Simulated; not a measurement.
# Magnetic state of EuTiO3 from several starts, part 2 of 2

Does EuTiO3 prefer parallel or opposed moments?

Plane-wave spin-polarised DFT; first run at PBEsol with U = 6 eV on Eu f and U = 3 eV on Ti d; each input names its own settings.

So far. Step 4 (Order 3, typed as antiferro q=(1/2,1/2,1/2) +−+−): The run ends antiferromagnetic, with moments up to 6.82 μB; some typed moments fell under 0.15 μB, 0.376 meV an atom above the first run in free energy. Step 5 (Start 4: antiferro q=(0,0,1/2) +−+−): The run ends antiferromagnetic, with moments up to 6.82 μB; some typed moments fell under 0.15 μB, 0.451 meV an atom above the first run in free energy.

### Step 6. Order 5, typed as antiferro q=(0,1/2,1/2) +−+−

Level of this step: PBEsol with U = 6 eV on Eu f and U = 3 eV on Ti d; plane-wave spin-polarised DFT, collinear, default PAW files, self-consistent single point.

A self-consistent run from these starting moments shows which magnetic state they lead to.

To compare like with like, the orbital state of the lowest run so far is carried over.

This order needs a doubled cell of 10 atoms.

This run holds the same structure in another cell (b 3.905 → 7.810 Å, c 7.810 → 5.523 Å, α 90.0 → 45.0°).

File input.yaml:

```yaml
crystal:
  lattice:
    - [3.905, 0.0, 0.0]
    - [0.0, 7.81, 0.0]
    - [0.0, 3.905, 3.905]
  atoms:
    - { symbol: Eu, position: [0.0, 0.0, 0.0], spin: 7.0 }
    - { symbol: Eu, position: [0.0, 0.5, 0.0], spin: -7.0 }
    - { symbol: Ti, position: [0.5, 0.0, 0.5], spin: 1.0 }
    - { symbol: Ti, position: [0.5, 0.5, 0.5], spin: -1.0 }
    - { symbol: O, position: [0.5, 0.25, 0.0] }
    - { symbol: O, position: [0.5, 0.75, 0.0] }
    - { symbol: O, position: [0.0, 0.0, 0.5] }
    - { symbol: O, position: [0.0, 0.5, 0.5] }
    - { symbol: O, position: [0.5, 0.75, 0.5] }
    - { symbol: O, position: [0.5, 0.25, 0.5] }
magnetization:
  spin_polarized: true
kpoints:
  mp_grid: { grid: [8, 4, 8] }
hamiltonian:
  xc: pbesol
  hubbard:
    occupation_matrices:
      a0_more:
        matrix:
          - [0.9952, 0.0, 0.0, 0.0, 0.0, 0.0, 0.0]
          - [0.0, 0.9954, 0.0, 0.0, 0.0, 0.0002, 0.0]
          - [0.0, 0.0, 0.9954, 0.0, 0.0, 0.0, -0.0002]
          - [0.0, 0.0, 0.0, 0.9955, 0.0, 0.0, 0.0]
          - [0.0, 0.0, 0.0, 0.0, 0.9752, 0.0, 0.0]
          - [0.0, 0.0002, 0.0, 0.0, 0.0, 0.9953, 0.0]
          - [0.0, 0.0, -0.0002, 0.0, 0.0, 0.0, 0.9953]
      a0_less:
        matrix:
          - [0.002, 0.0, 0.0, 0.0, 0.0, 0.0, 0.0]
          - [0.0, 0.0035, 0.0, 0.0, 0.0, 0.0011, 0.0]
          - [0.0, 0.0, 0.0035, 0.0, 0.0, 0.0, -0.0011]
          - [0.0, 0.0, 0.0, 0.0044, 0.0, 0.0, 0.0]
          - [0.0, 0.0, 0.0, 0.0, 0.002, 0.0, 0.0]
          - [0.0, 0.0011, 0.0, 0.0, 0.0, 0.0029, 0.0]
          - [0.0, 0.0, -0.0011, 0.0, 0.0, 0.0, 0.0029]
      a1_more:
        matrix:
          - [0.2978, 0.0, 0.0, 0.0, 0.0]
          - [0.0, 0.1842, 0.0, 0.0, 0.0]
          - [0.0, 0.0, 0.1842, 0.0, 0.0]
          - [0.0, 0.0, 0.0, 0.2978, 0.0]
          - [0.0, 0.0, 0.0, 0.0, 0.1842]
      a1_less:
        matrix:
          - [0.2958, 0.0, 0.0, 0.0, 0.0]
          - [0.0, 0.1694, 0.0, 0.0, 0.0]
          - [0.0, 0.0, 0.1694, 0.0, 0.0]
          - [0.0, 0.0, 0.0, 0.2958, 0.0]
          - [0.0, 0.0, 0.0, 0.0, 0.1694]
    sites:
      - { site: 0, l: f, u_eff: 6.0, starting_ns: [{ spin: up, occupation_matrix: a0_more }, { spin: down, occupation_matrix: a0_less }] }
      - { site: 1, l: f, u_eff: 6.0, starting_ns: [{ spin: up, occupation_matrix: a0_less }, { spin: down, occupation_matrix: a0_more }] }
      - { site: 2, l: d, u_eff: 3.0, starting_ns: [{ spin: up, occupation_matrix: a1_more }, { spin: down, occupation_matrix: a1_less }] }
      - { site: 3, l: d, u_eff: 3.0, starting_ns: [{ spin: up, occupation_matrix: a1_less }, { spin: down, occupation_matrix: a1_more }] }
    projectors: ortho-atomic
scf:
  occupations: { method: fermi_dirac, width: 0.05 }
  lower_state_search: "off"
checkpoint:
  write: ground.run
  compress: false
  write_wavefunctions: false
  write_every: 100000
```

The run is started by

```
$ dft run input.yaml --threads 4 --pin off --max-ram 8192MiB --backend cpu --events-out ev --progress --plain --runs-dir out
```

Numbers of over 12 decimals in the logs are rounded to 6 here.

The log of the run:

```text
[...]
Crystal: 10 atoms, lattice volume = 119.095 Å³
Basis set: ecut = 420 eV, 2369 PW (Γ)
Bands: 66, of which v1, the nominal top of the filled ones, is band 47 counted from 1 (46 counted from 0)
Symmetry: 4 space group operations
k-points: 90 of 256
[...]
Starting moments: Σ|m| = 16 μB on 4 of 10 sites
[...]
Free energy (F): -25652.667026 eV
[...]
Internal energy: -25652.666994 eV  (E = F + TS)
E sigma→0 (E₀):  -25652.667010 eV
Entropy (-TS):   -0.000033 eV (-0.003 meV/atom)
Fermi energy:    13.326045 eV
[...]
--- Specified on-site occupations, and those of the state reported ---
  electrons in the specified blocks: 18.4330 specified, 18.4320 found
[...]
Occupation matrices written to <dir>
[key lines of the parts left out:]
SCF converged after 14 iterations
Magnetization: 0.0000 μB (47.0000 up, 47.0000 down)
```

Elapsed: 24 s, on 4 threads of Arm Neoverse V1, shared host; peak memory 1.4 GiB.

The run ends antiferromagnetic, with moments up to 6.82 μB; some typed moments fell under 0.15 μB, 0.589 meV an atom above the first run in free energy.

### Step 7. Ranking

Lowest of the starts tried; no proof of the ground state; magnetic atoms are those with over 0.25 μB in the lowest state with moments; «order kept» is no where a typed moment turned over or fell under 0.15 μB. Ranking, by row:

```
                   typed order        final state  order kept  energy over the lowest (meV an atom)  energy (meV a magnetic atom)  largest moment (μB)  net moment (μB a cell)  atoms
                      ferro ++      ferromagnetic          no                                     0                             0                6.824                       7      5
                      ferri +-      ferromagnetic          no                                     0                             0                6.824                       7      5
antiferro q=(1/2,1/2,1/2) +-+-  antiferromagnetic          no                                 0.376                         1.878                6.821                       0     10
    antiferro q=(0,0,1/2) +-+-  antiferromagnetic          no                                 0.451                         2.257                6.823                       0     10
  antiferro q=(0,1/2,1/2) +-+-  antiferromagnetic          no                                 0.589                         2.945                6.822                       0     10
```

### Step 8. What came out

| Property | Result |
| --- | --- |
| lowest state found | ferromagnetic (typed ferro ++) |
| largest site moment in that state | 6.82 μB |
| net moment a cell in that state | 7 μB |
| next state | antiferromagnetic, 1.88 meV a magnetic atom higher |

What this shows: Of the runs that finished, the ferromagnetic state from the start «ferro ++» lies lowest, with moments up to 6.82 μB, 1.9 meV a magnetic atom below the next, an antiferromagnetic state. The two lowest states lie so close that the mesh, the functional or spin–orbit coupling could swap them.

**Limits.** Only 4 distinct end states were reached, which is no proof of the ground state: further patterns and wavevectors are not in the ranking. The cell is a database entry; whether it is the phase that this substance takes at low temperature was not checked, so the results belong to this structure alone. The 4f shell is half filled, so it carries no orbital moment to first order.

[Logs and program files are shortened in this print: banners, set-up blocks, solver, clock and traceback lines can be left out without a mark of their own.]

[Logs are printed without paths, hosts, clocks, repeated set-up lines and the standing remarks that a program may print on its own settings, such as how far it seeks lower states.]

[Hosts, paths, dates, database ids (printed as entryN), source tags and the programs' standing remarks are cut or masked in the printed files.]

[Where a cell is said to come from a database of computed structures, the database is the Materials Project.]
